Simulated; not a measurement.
# WC (Qusongite, P-6m2): energy less the reference against strain, fitted and tested on a withheld row

System: WC (Qusongite, P-6m2), 1 C and 1 W in the cell. From the study “WC (Qusongite, P-6m2) under uniaxial strain along c”.

Method: DFT LDA, scalar-relativistic, plane waves, PAW; PAW set soft_1. Settings shared by all rows: cutoff 420 eV. Spin-orbit coupling is left out, which can matter for the heavy elements here. The PAW files were made for PBE; the program adapts parts of them to the functional of the run, but their partial waves stay those of PBE, an approximation that was not tested in this session. Only the zone centre was solved, so an instability at another wavevector cannot show here.

Stress is positive in compression; energies are extrapolated to zero smearing, and E0 is that at rest; the edges not held and the atoms are relaxed in each cell; all runs use 18×18×16 k points and Methfessel-Paxton smearing of 0.2 eV.

The table, with one value held back:

| strain (%) | energy less the reference (meV/atom) |
| --- | --- |
| -4 | 50.86 |
| -3 | 28.08 |
| -2 | 12.32 |
| -1 | 3.07 |
| 0 | 0.00 |
| 1 | 2.88 |
| 2 | 11.40 |
| 3 | 25.29 |
| 4 | ? |

Q: Choose a law, fit it, and give the withheld energy less the reference (strain = 4 %).

**Law.** Counted from rest, the energy starts with the square of the strain, and a cubic term holds the first anharmonic part. In symbols, E = c2 x² + c3 x³, x in %, with energy less the reference in meV/atom.

**Fit.** Least squares on 7 rows gives c2 = 2.9664 and c3 = -0.052836.

| strain (%) | computed | fit | computed − fit |
| --- | --- | --- | --- |
| -4 | 50.86 | 50.844 | 0.016 |
| -3 | 28.08 | 28.124 | -0.044 |
| -2 | 12.32 | 12.288 | 0.032 |
| -1 | 3.07 | 3.019 | 0.051 |
| 1 | 2.88 | 2.914 | -0.034 |
| 2 | 11.40 | 11.443 | -0.043 |
| 3 | 25.29 | 25.271 | 0.019 |

The cubic term is negative, so stretching costs less than compression of the same size.

**Prediction.** At strain = 4 % the law predicts 44.081 meV/atom. The computed value is 44.25 meV/atom, 0.169 above the prediction. The row lies beyond the fitted rows, so this is an extrapolation. The miss is 4.7 times the rms residual of the fit, 0.036.

Measured cost of this study's runs, whether or not they are used above (LDA, WC, 2 atoms, cutoff 420 eV), all on 4 threads of Arm Neoverse V2, shared host:

| run | k-mesh | runs | wall time |
| --- | --- | --- | --- |
| cell relaxation | 9×9×8 | 1 | 2.9 s |
| cell relaxation | 18×18×14 | 1 | 7.6 s |
| cell relaxation | 18×18×16 | 9 | 7.5 to 30 s each |
| DFPT phonons | 18×18×16 | 9 | 19 to 20 s each |

[Hosts, paths, dates, database ids (printed as entryN), source tags and the programs' standing remarks are cut or masked in the printed files.]
